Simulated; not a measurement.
**AlN (F-43m): V_N-V_Al, q = 0**

Aim: the structure, spin and electronic states of V_N-V_Al in AlN (F-43m) with charge 0. The model is a cell of 54 host atoms with 1 N and 1 Al taken out.

Program: an electronic-structure code. Level of theory: plane-wave PAW DFT, r2SCAN; relaxation and single points of a defect supercell. Results are calculated unless marked as measured.

**1. The structure**

The cell holds 52 atoms: 26 Al and 26 N. Cell: a = 9.269 Å, b = 9.269 Å, c = 9.269 Å, α = 60.0°, β = 60.0°, γ = 60.0°. It derives from AlN (space group F-43m). Nearest the centre at fractional (0.375, 0.375, 0.542): Al27 at 2.38 Å, Al31 at 2.38 Å, Al43 at 2.38 Å, N12 at 2.38 Å, N24 at 2.38 Å, N28 at 2.38 Å, N16 at 3.23 Å, N10 at 3.23 Å.

Structure file:

```xyz
52
Lattice="0.0000 6.5542 6.5542 6.5542 0.0000 6.5542 6.5542 6.5542 0.0000" Properties=species:S:1:pos:R:3 pbc="T T T"
Al    0.0000    0.0000    0.0000
N     1.0924    1.0924    1.0924
Al    2.1847    2.1847    0.0000
N     3.2771    3.2771    1.0924
Al    4.3695    4.3695    0.0000
N     5.4618    5.4618    1.0924
Al    2.1847    0.0000    2.1847
N     3.2771    1.0924    3.2771
Al    4.3695    2.1847    2.1847
N     5.4618    3.2771    3.2771
Al    6.5542    4.3695    2.1847
N     7.6466    5.4618    3.2771
Al    4.3695    0.0000    4.3695
N     5.4618    1.0924    5.4618
Al    6.5542    2.1847    4.3695
N     7.6466    3.2771    5.4618
Al    8.7389    4.3695    4.3695
N     9.8313    5.4618    5.4618
Al    0.0000    2.1847    2.1847
N     1.0924    3.2771    3.2771
Al    2.1847    4.3695    2.1847
N     3.2771    5.4618    3.2771
Al    4.3695    6.5542    2.1847
N     5.4618    7.6466    3.2771
Al    2.1847    2.1847    4.3695
N     3.2771    3.2771    5.4618
Al    4.3695    4.3695    4.3695
N     7.6466    7.6466    5.4618
Al    4.3695    2.1847    6.5542
N     5.4618    3.2771    7.6466
Al    6.5542    4.3695    6.5542
N     7.6466    5.4618    7.6466
Al    8.7389    6.5542    6.5542
N     9.8313    7.6466    7.6466
Al    0.0000    4.3695    4.3695
N     1.0924    5.4618    5.4618
Al    2.1847    6.5542    4.3695
N     3.2771    7.6466    5.4618
Al    4.3695    8.7389    4.3695
N     5.4618    9.8313    5.4618
Al    2.1847    4.3695    6.5542
N     3.2771    5.4618    7.6466
Al    4.3695    6.5542    6.5542
N     5.4618    7.6466    7.6466
Al    6.5542    8.7389    6.5542
N     7.6466    9.8313    7.6466
Al    4.3695    4.3695    8.7389
N     5.4618    5.4618    9.8313
Al    6.5542    6.5542    8.7389
N     7.6466    7.6466    9.8313
Al    8.7389    8.7389    8.7389
N     9.8313    9.8313    9.8313
```

Known beforehand: the electronic dielectric constant, 4.64, and the static one, 8.51, computed on the host (DFPT, PBEsol, on the r2SCAN cell), and a cell off the functional's own equilibrium shifts the ionic part.

The cell's shortest repeat is 9.3 Å.

**2. Geometry, r2SCAN**

Each atom starts 0.05 Å or so off its site in a random direction: a symmetric start keeps its symmetry, and would miss off-centre moves and Jahn–Teller distortions. Forces are taken at one point at (¼, ¼, ¼).

File q0.relax/input.yaml:

```yaml
crystal:
  lattice:
    - [0.0, 6.55418986, 6.55418986]
    - [6.55418986, 0.0, 6.55418986]
    - [6.55418986, 6.55418986, 0.0]
  atoms:
    - { symbol: Al, position: [0.0, 0.0, 0.0] }
    - { symbol: "N", position: [0.08333333, 0.08333333, 0.08333333] }
    - { symbol: Al, position: [0.0, 0.0, 0.33333333] }
    - { symbol: "N", position: [0.08333333, 0.08333333, 0.41666667] }
    - { symbol: Al, position: [0.0, 0.0, 0.66666667] }
    - { symbol: "N", position: [0.08333333, 0.08333333, 0.75] }
    - { symbol: Al, position: [0.0, 0.33333333, 0.0] }
    - { symbol: "N", position: [0.08333333, 0.41666667, 0.08333333] }
    - { symbol: Al, position: [0.0, 0.33333333, 0.33333333] }
    - { symbol: "N", position: [0.08333333, 0.41666667, 0.41666667] }
    - { symbol: Al, position: [0.0, 0.33333333, 0.66666667] }
    - { symbol: "N", position: [0.08333333, 0.41666667, 0.75] }
    - { symbol: Al, position: [0.0, 0.66666667, 0.0] }
    - { symbol: "N", position: [0.08333333, 0.75, 0.08333333] }
    - { symbol: Al, position: [0.0, 0.66666667, 0.33333333] }
    - { symbol: "N", position: [0.08333333, 0.75, 0.41666667] }
    - { symbol: Al, position: [0.0, 0.66666667, 0.66666667] }
    - { symbol: "N", position: [0.08333333, 0.75, 0.75] }
    - { symbol: Al, position: [0.33333333, 0.0, 0.0] }
    - { symbol: "N", position: [0.41666667, 0.08333333, 0.08333333] }
    - { symbol: Al, position: [0.33333333, 0.0, 0.33333333] }
    - { symbol: "N", position: [0.41666667, 0.08333333, 0.41666667] }
    - { symbol: Al, position: [0.33333333, 0.0, 0.66666667] }
    - { symbol: "N", position: [0.41666667, 0.08333333, 0.75] }
    - { symbol: Al, position: [0.33333333, 0.33333333, 0.0] }
    - { symbol: "N", position: [0.41666667, 0.41666667, 0.08333333] }
    - { symbol: Al, position: [0.33333333, 0.33333333, 0.33333333] }
    - { symbol: "N", position: [0.41666667, 0.41666667, 0.75] }
    - { symbol: Al, position: [0.33333333, 0.66666667, 0.0] }
    - { symbol: "N", position: [0.41666667, 0.75, 0.08333333] }
    - { symbol: Al, position: [0.33333333, 0.66666667, 0.33333333] }
    - { symbol: "N", position: [0.41666667, 0.75, 0.41666667] }
    - { symbol: Al, position: [0.33333333, 0.66666667, 0.66666667] }
    - { symbol: "N", position: [0.41666667, 0.75, 0.75] }
    - { symbol: Al, position: [0.66666667, 0.0, 0.0] }
    - { symbol: "N", position: [0.75, 0.08333333, 0.08333333] }
    - { symbol: Al, position: [0.66666667, 0.0, 0.33333333] }
    - { symbol: "N", position: [0.75, 0.08333333, 0.41666667] }
    - { symbol: Al, position: [0.66666667, 0.0, 0.66666667] }
    - { symbol: "N", position: [0.75, 0.08333333, 0.75] }
    - { symbol: Al, position: [0.66666667, 0.33333333, 0.0] }
    - { symbol: "N", position: [0.75, 0.41666667, 0.08333333] }
    - { symbol: Al, position: [0.66666667, 0.33333333, 0.33333333] }
    - { symbol: "N", position: [0.75, 0.41666667, 0.41666667] }
    - { symbol: Al, position: [0.66666667, 0.33333333, 0.66666667] }
    - { symbol: "N", position: [0.75, 0.41666667, 0.75] }
    - { symbol: Al, position: [0.66666667, 0.66666667, 0.0] }
    - { symbol: "N", position: [0.75, 0.75, 0.08333333] }
    - { symbol: Al, position: [0.66666667, 0.66666667, 0.33333333] }
    - { symbol: "N", position: [0.75, 0.75, 0.41666667] }
    - { symbol: Al, position: [0.66666667, 0.66666667, 0.66666667] }
    - { symbol: "N", position: [0.75, 0.75, 0.75] }
  host:
    repeats: [3, 3, 3]
    atoms:
      - { symbol: Al, position: [0.0, 0.0, 0.0] }
      - { symbol: "N", position: [0.25, 0.25, 0.25] }
basis:
  ecutwfc: 500
  xc_grid: 2
hamiltonian:
  xc: r2scan
  pseudopotentials: { kind: paw, paw: { folder: soft_1 } }
kpoints:
  mp_grid: { grid: [1, 1, 1], shift: [0.25, 0.25, 0.25] }
scf:
  occupations: { method: fixed }
  max_iter: 80
output:
  forces: true
  charged_corrections:
    epsilon: 4.64
    static_epsilon: 8.51
    defect_position: [0.375, 0.375, 0.541667]
relax:
  f_tol: 0.02
  max_steps: 80
  random_displacement: { amplitude: 0.05, seed: 3564 }
checkpoint:
  write: "../q0.relax.run"
  compress: false
  write_wavefunctions: true
  write_every: 100000
```

On the command line:

```
$ dft run input.yaml --threads 4 --pin off --max-ram 7536MiB --backend cpu --events-out ev --progress --plain --runs-dir out
```

Numbers of over 12 decimals in the logs are rounded to 6 here.

Log:

```text
[... repeated set-up lines and file paths are left out, and long positions are rounded to six places ...]
Engine: dft, aarch64-unknown-linux-gnu
Pseudopotentials: kind: paw
Pseudopotential: Al, paw, valence charge 3, recommended cutoff 500 eV (meta_gga), soft_1/Al.paw
Pseudopotential: N, paw, valence charge 5, recommended cutoff 500 eV (meta_gga), soft_1/N.paw
Functional definition: r2SCAN
  parameter k0 = 0.174
  parameter k1 = 0.065
  parameter a1 = 4.9479
  exchange = r2scan_x(k0 = k0, k1 = k1, a1 = a1)
  correlation = r2scan_c
Crystal: 52 atoms, lattice volume = 563.102 Å³
Basis set: ecut = 500 eV, 14331 PW (Γ), exchange–correlation on 144×144×144 points (8 copies of the dense FFT grid, shifted against one another)
Bands: 156, of which v1, the nominal top of the filled ones, is band 104 counted from 1 (103 counted from 0)
Symmetry: 1 space group operations
k-points: 1
Non-local potential: Al, projectors of the file, l = 0: 2, l = 1: 2, l = 2: 1
Non-local potential: N, projectors of the file, l = 0: 2, l = 1: 2, l = 2: 1
PAW form: soft (Blöchl's): semilocal exchange-correlation on the pseudo side does not see the compensation charge
PAW frozen core: Al, regenerated for the run's functional (the file was generated under x = pbe(κ = 0.804, μ = 0.219515), c = pbe(β = 0.066725))
PAW frozen core: N, regenerated for the run's functional (the file was generated under x = pbe(κ = 0.804, μ = 0.219515), c = pbe(β = 0.066725))
PAW one-centre angular grid: Al, 302 points (default); XC on 160 Gauss nodes
PAW one-centre angular grid: N, 302 points (default); XC on 160 Gauss nodes
Initial density: superposition of atomic densities (chi_scale 0.1, normalization cell, long waves kept (reshape's long-wave potential 0.14 eV rms))
Initial wavefunctions: pseudopotential atomic-orbital guess
Functional: x = r2scan, c = r2scan; τ floored in thin density (d = 2e-4 eV/Å³)
SCF iter   1: F=—  HF=-24155.275514 eV  |F-HF|=—  |Δ(HF+E_count)|=         —  Δρ=1.35e-1  dr2=1.37e2  dr2_τ=1.44e1  ethr=3.10e-3  ⟨swp⟩=5.0  Hψ=516  notcnv=0  defer=50
preconditioner: auto → Resta (q_TF=auto, 2.311 Å⁻¹)  ε∞=3.3  [insulator: Δε(μ)=1.116 eV  Ē_g=14.920 eV  n_scr=112 (ndim 8)  ℏωp=22.6 eV  f_vac=0.000  ε∞_Penn≈3.3]
SCF iter   2: F=—  HF=-24125.988262 eV  |F-HF|=—  |Δ(HF+E_count)|=    2.93e1  Δρ=5.78e-2  dr2=1.89e1  dr2_τ=3.67e0  ethr=3.10e-3  ⟨swp⟩=3.0  Hψ=286  notcnv=0  defer=49
SCF iter   3: F=—  HF=-24128.399070 eV  |F-HF|=—  |Δ(HF+E_count)|=    2.41e0  Δρ=4.87e-2  dr2=1.67e1  dr2_τ=1.24e0  ethr=3.10e-3  ⟨swp⟩=2.0  Hψ=268  notcnv=0  defer=48
SCF iter   4: F=—  HF=-24127.769214 eV  |F-HF|=—  |Δ(HF+E_count)|=   6.30e-1  Δρ=3.59e-2  dr2=9.22e0  dr2_τ=8.11e-1  ethr=3.10e-3  ⟨swp⟩=3.0  Hψ=247  notcnv=0  defer=49
SCF iter   5: F=—  HF=-24126.995601 eV  |F-HF|=—  |Δ(HF+E_count)|=   7.74e-1  Δρ=2.29e-2  dr2=4.21e0  dr2_τ=1.81e-1  ethr=3.10e-3  ⟨swp⟩=2.0  Hψ=192  notcnv=0  defer=49
SCF iter   6: F=—  HF=-24127.093956 eV  |F-HF|=—  |Δ(HF+E_count)|=   9.84e-2  Δρ=1.87e-2  dr2=3.56e0  dr2_τ=1.76e-1  ethr=2.02e-3  ⟨swp⟩=2.0  Hψ=166  notcnv=0  defer=48
SCF iter   7: F=—  HF=-24126.906316 eV  |F-HF|=—  |Δ(HF+E_count)|=   1.88e-1  Δρ=1.67e-2  dr2=2.61e0  dr2_τ=2.39e-2  ethr=1.71e-3  ⟨swp⟩=1.0  Hψ=110  notcnv=0  defer=46
SCF iter   8: F=—  HF=-24126.826631 eV  |F-HF|=—  |Δ(HF+E_count)|=   7.97e-2  Δρ=1.26e-2  dr2=2.15e0  dr2_τ=3.89e-2  ethr=1.26e-3  ⟨swp⟩=2.0  Hψ=111  notcnv=0  defer=46
SCF iter   9: F=—  HF=-24127.055781 eV  |F-HF|=—  |Δ(HF+E_count)|=   2.29e-1  Δρ=2.28e-2  dr2=4.94e0  dr2_τ=1.60e-1  ethr=1.03e-3  ⟨swp⟩=2.0  Hψ=115  notcnv=0  defer=47  recentre
SCF iter  10: F=—  HF=-24126.779041 eV  |F-HF|=—  |Δ(HF+E_count)|=   2.77e-1  Δρ=9.67e-3  dr2=9.80e-1  dr2_τ=8.54e-3  ethr=1.03e-3  ⟨swp⟩=1.0  Hψ=164  notcnv=0  defer=46
SCF iter  11: F=—  HF=-24126.764169 eV  |F-HF|=—  |Δ(HF+E_count)|=   1.49e-2  Δρ=1.13e-2  dr2=1.16e0  dr2_τ=4.95e-2  ethr=4.71e-4  ⟨swp⟩=1.0  Hψ=110  notcnv=0  defer=46
SCF iter  12: F=—  HF=-24126.762186 eV  |F-HF|=—  |Δ(HF+E_count)|=   1.98e-3  Δρ=1.02e-2  dr2=1.00e0  dr2_τ=7.06e-2  ethr=4.71e-4  ⟨swp⟩=1.0  Hψ=110  notcnv=0  defer=46
SCF iter  13: F=—  HF=-24126.762334 eV  |F-HF|=—  |Δ(HF+E_count)|=   1.48e-4  Δρ=1.09e-2  dr2=1.15e0  dr2_τ=9.53e-3  ethr=4.71e-4  ⟨swp⟩=1.0  Hψ=110  notcnv=0  defer=46
SCF iter  14: F=—  HF=-24126.752743 eV  |F-HF|=—  |Δ(HF+E_count)|=   9.59e-3  Δρ=2.33e-3  dr2=5.51e-2  dr2_τ=1.46e-3  ethr=4.71e-4  ⟨swp⟩=1.0  Hψ=110  notcnv=0  defer=46
SCF iter  15: F=—  HF=-24126.754372 eV  |F-HF|=—  |Δ(HF+E_count)|=   1.63e-3  Δρ=5.99e-3  dr2=3.14e-1  dr2_τ=1.02e-2  ethr=2.65e-5  ⟨swp⟩=1.0  Hψ=110  notcnv=0  defer=46
SCF iter  16: F=—  HF=-24126.765363 eV  |F-HF|=—  |Δ(HF+E_count)|=   1.10e-2  Δρ=1.30e-2  dr2=1.59e0  dr2_τ=5.40e-2  ethr=2.65e-5  ⟨swp⟩=2.0  Hψ=111  notcnv=0  defer=46  recentre
SCF iter  17: F=—  HF=-24126.752083 eV  |F-HF|=—  |Δ(HF+E_count)|=   1.33e-2  Δρ=1.09e-3  dr2=1.11e-2  dr2_τ=7.71e-4  ethr=2.65e-5  ⟨swp⟩=1.0  Hψ=110  notcnv=0  defer=46
SCF iter  18: F=—  HF=-24126.751924 eV  |F-HF|=—  |Δ(HF+E_count)|=   1.59e-4  Δρ=9.06e-4  dr2=7.09e-3  dr2_τ=1.35e-4  ethr=5.35e-6  ⟨swp⟩=1.0  Hψ=110  notcnv=0  defer=46
[...]
relax step   6: F+E_penalty+E_count = -24129.04118215 eV  Δ(F+E_penalty+E_count) = -2.570e-2 eV  max|allowed force component| = 7.424e-2 eV/Å  Δτ_max = 0.0705 Å  (12 SCF iters, dr2 threshold 8.34e-6 eV, accepted)
relax step   7: F+E_penalty+E_count = -24129.02315740 eV  Δ(F+E_penalty+E_count) = +1.802e-2 eV  max|allowed force component| = 3.440e-1 eV/Å  Δτ_max = 0.0598 Å  (12 SCF iters, dr2 threshold 1.18e-6 eV, rejected (line search))
relax step   8: F+E_penalty+E_count = -24129.04963362 eV  Δ(F+E_penalty+E_count) = -8.451e-3 eV  max|allowed force component| = 4.906e-2 eV/Å  Δτ_max = 0.0287 Å  (10 SCF iters, accepted)
relax step   9: F+E_penalty+E_count = -24129.07070759 eV  Δ(F+E_penalty+E_count) = -2.107e-2 eV  max|allowed force component| = 1.717e-1 eV/Å  Δτ_max = 0.0968 Å  (9 SCF iters, dr2 threshold 5.13e-7 eV, accepted)
relax step  10: F+E_penalty+E_count = -24128.84170417 eV  Δ(F+E_penalty+E_count) = +2.290e-1 eV  max|allowed force component| = 7.472e-1 eV/Å  Δτ_max = 0.1470 Å  (6 SCF iters, dr2 threshold 1.29e-5 eV, rejected (line search))
relax step  11: F+E_penalty+E_count = -24129.07780740 eV  Δ(F+E_penalty+E_count) = -7.100e-3 eV  max|allowed force component| = 1.809e-1 eV/Å  Δτ_max = 0.0384 Å  (9 SCF iters, accepted)
relax step  12: F+E_penalty+E_count = -24129.07082591 eV  Δ(F+E_penalty+E_count) = +6.981e-3 eV  max|allowed force component| = 2.430e-1 eV/Å  Δτ_max = 0.0362 Å  (5 SCF iters, dr2 threshold 3.27e-5 eV, rejected (line search))
relax step  13: F+E_penalty+E_count = -24129.08665912 eV  Δ(F+E_penalty+E_count) = -8.852e-3 eV  max|allowed force component| = 2.538e-2 eV/Å  Δτ_max = 0.0159 Å  (8 SCF iters, accepted)
[...]
relax step  14: F+E_penalty+E_count = -24129.08706078 eV  Δ(F+E_penalty+E_count) = -4.017e-4 eV  max|allowed force component| = 1.478e-2 eV/Å  Δτ_max = 0.0057 Å  (6 SCF iters, accepted)
NSCF: frozen V_eff on 1 k-points
the band table was solved once a step of the walk had ended and its energy, with any forces and stress, was formed, with the checks that follow a solve (918 applications of the Hamiltonian). They found nothing against the state; [...]
iter 1 solved again at ethr=2.67e-11 eV; its pass at ethr=3.10e-3 eV (dr2=5.56e-8 eV) is discarded
SCF iter   1: F=—  HF=-24129.087061 eV  |F-HF|=—  |Δ(HF+E_count)|=         —  Δρ=3.12e-6  dr2=5.56e-8  dr2_τ=4.74e-9  ethr=2.67e-11  ⟨swp⟩=1.0  Hψ=435  notcnv=0
SCF iter   2: F=-24129.087061 eV  HF=-24129.087061 eV  |F-HF|=1.44e-8  |Δ(HF+E_count)|=   1.22e-8  Δρ=1.69e-6  dr2=1.72e-8  dr2_τ=8.56e-10  ethr=2.67e-11  ⟨swp⟩=4.0  Hψ=366  notcnv=0
SCF 15 converged in 2 iterations: F = -24129.087061 eV  dr2 = 1.72e-8
NSCF: frozen V_eff on 1 k-points
the band table was solved once a step of the walk had ended and its energy, with any forces and stress, was formed, with the checks that follow a solve (637 applications of the Hamiltonian). They found nothing against the state; [...]
SCF converged after 2 iterations
Free energy (F): -24129.087061 eV
Harris-Foulkes:  -24129.087061 eV  (|F-HF|=1.44e-8)
Internal energy: -24129.087061 eV  (E = F + TS)
E sigma→0 (E₀):  -24129.087061 eV
Fermi energy:    8.000474 eV
--- Per-component energies (eV) ---
  E_band       = 216.009645
  E_kinetic    = 4106.294825
  E_local      = -6071.804088  (includes V_loc(G=0)·N_el)
  E_nonlocal   = 1137.117564
  E_hartree    = 2291.525094
  E_xc         = -2500.496534
  E_vxc        = -3060.736471  (∫ρ·V_xc dr)
  E_paw        = -15731.466937  (= ΣΔE_a)
  E_vpaw       = -641.710430  (= ΣTr[D̂ρ^β])
  E_aug_tail   = -0.000123  (compensation charges beyond the density's cutoff)
  E_vtau       = 163.797973  (kinetic-family band-sum trace: ∫τ·v_τ [+ j·A + Jᵃ·Aᵃ] dr)
  E_ewald      = -7357.925367
  E_core_change = -2.331495  (= ΣΔE_core)
  E_smearing   = -0.000000  (= −TS)
  E_closure    = -0.000000  (closes the sum)
  Σ components = -24129.087061   (vs F -24129.087061, Δ=0.00e0)
--- Forces (eV/Å), atoms counted from 1 ---
  atom   1  Al    -0.00287963     0.00006526     0.00036245
  atom   2  N      0.00416937    -0.00039639    -0.00096726
  [... 9 atoms left out ...]
  atom  12  N      0.00551543     0.00093127    -0.01186600
  [... 3 atoms left out ...]
  atom  16  N      0.00394558     0.00241603    -0.00713438
  [... 7 atoms left out ...]
  atom  24  N     -0.00564969    -0.00480266    -0.00561619
  [... 2 atoms left out ...]
  atom  27  Al     0.00872154     0.00750957     0.00156048
  atom  28  N      0.00007959    -0.00484706    -0.01236891
  [... 2 atoms left out ...]
  atom  31  Al    -0.01444331     0.00195287    -0.00337509
  [... 1 atom left out ...]
  atom  33  Al    -0.00597309     0.00438601     0.00969807
  [... 5 atoms left out ...]
  atom  39  Al     0.00297858     0.00584316     0.00675479
  [... 3 atoms left out ...]
  atom  43  Al     0.00683124    -0.00110667    -0.00788886
  [... 1 atom left out ...]
  atom  45  Al     0.00217161     0.00328715     0.00947170
  [... 7 atoms left out ...]
  max |Σ_I F_I| component: 2.36e-2 eV/Å
--- Band table (eV) ---
  k-point 0: bands = ["-9.4891", "-8.8229", "-8.5841", "-8.4200", [... 148 left out ...] "17.5024", "17.5908", "17.6078", "17.9244"]
--- Relaxed structure (14 steps of the walk, 11 accepted, 0 SCFs on fresh bases) ---
  F+E_penalty+E_count = -24129.08706078 eV   max|allowed force component| = 1.478e-2 eV/Å
  atoms:
    - { symbol: Al, position: [0.001247, 9.375046667545509e-5, -0.001155] }
    - { symbol: N, position: [0.083415, 0.082289, 0.085997] }
    [... 9 atoms left out ...]
    - { symbol: N, position: [0.064827, 0.424011, 0.755129] }
    [... 3 atoms left out ...]
    - { symbol: N, position: [0.082688, 0.749907, 0.418075] }
    [... 7 atoms left out ...]
    - { symbol: N, position: [0.425139, 0.063287, 0.755641] }
    [... 2 atoms left out ...]
    - { symbol: Al, position: [0.318578, 0.317328, 0.321137] }
    - { symbol: N, position: [0.426220, 0.424984, 0.755044] }
    [... 2 atoms left out ...]
    - { symbol: Al, position: [0.318694, 0.708197, 0.322356] }
    [... 1 atom left out ...]
    - { symbol: Al, position: [0.333100, 0.661205, 0.672418] }
    [... 5 atoms left out ...]
    - { symbol: Al, position: [0.660789, -0.000182, 0.673198] }
    [... 3 atoms left out ...]
    - { symbol: Al, position: [0.709536, 0.317632, 0.321939] }
    [... 1 atom left out ...]
    - { symbol: Al, position: [0.662389, 0.331956, 0.672265] }
    [... 7 atoms left out ...]
```

Run time: 3.6 min. Hardware: 4 threads of Arm Neoverse N1, shared host; peak memory 1.1 GiB; 14 min of CPU time.

The steps of the relaxation:

| step | energy less that of the first step (eV) | largest force component (eV/Å) |
| --- | --- | --- |
| 1 | 0.0000 | 2.0936 |
| 2 | -1.5718 | 1.0758 |
| 3 | -2.1923 | 0.2487 |
| 4 | -2.2349 | 0.2830 |
| 5 | -2.2639 | 0.1608 |
| 6 | -2.2896 | 0.0742 |
| 7 | -2.2716 | 0.3440 |
| 8 | -2.2980 | 0.0491 |
| 9 | -2.3191 | 0.1717 |
| 10 | -2.0901 | 0.7472 |
| 11 | -2.3262 | 0.1809 |
| 12 | -2.3192 | 0.2430 |
| 13 | -2.3351 | 0.0254 |
| 14 | -2.3355 | 0.0148 |

Relaxation steps 7, 10, 12 were tried and not accepted.

The atoms that moved most (Å, from the sites as typed, ahead of the random displacement, the mean shift of all atoms taken out):

| atom | dx | dy | dz | length |
| --- | --- | --- | --- | --- |
| Al27 | -0.185 | -0.184 | -0.204 | 0.331 |
| Al43 | -0.177 | 0.199 | 0.176 | 0.319 |
| Al31 | 0.200 | -0.176 | 0.174 | 0.318 |
| N28 | 0.088 | 0.088 | 0.115 | 0.169 |
| N24 | -0.094 | 0.085 | -0.078 | 0.149 |
| N12 | 0.082 | -0.095 | -0.075 | 0.146 |
| Al25 | -0.069 | -0.069 | 0.002 | 0.098 |
| Al7 | -0.067 | -0.018 | 0.059 | 0.091 |

The largest force component ends at 0.0148 eV/Å, within the tolerance of 0.02 eV/Å. The energy fell by 2.34 eV, counted from the randomly displaced start.

The atoms nearest to the centre after the run:

| atom | distance (Å) |
| --- | --- |
| N12 | 2.508 |
| N24 | 2.519 |
| N28 | 2.535 |
| Al31 | 2.667 |
| Al43 | 2.677 |
| Al27 | 2.679 |
| Al11 | 3.206 |
| Al23 | 3.211 |
| Al17 | 3.211 |
| Al33 | 3.220 |
| Al39 | 3.221 |
| N10 | 3.222 |
| Al45 | 3.225 |
| N22 | 3.227 |
| N16 | 3.231 |
| N38 | 3.240 |

(Continued in part 2 of 2.)

[Logs are printed without paths, hosts, clocks, repeated set-up lines and the standing remarks that a program may print on its own settings, such as how far it seeks lower states.]

[Hosts, paths, dates, database ids (printed as entryN), source tags and the programs' standing remarks are cut or masked in the printed files.]

[A defect's name tells the site on which it was built; relaxed atoms can leave that site.]

[For some hosts the program warned that the k-mesh of the response run may be too coarse for force constants and the static dielectric constant; such warnings are not shown here.]
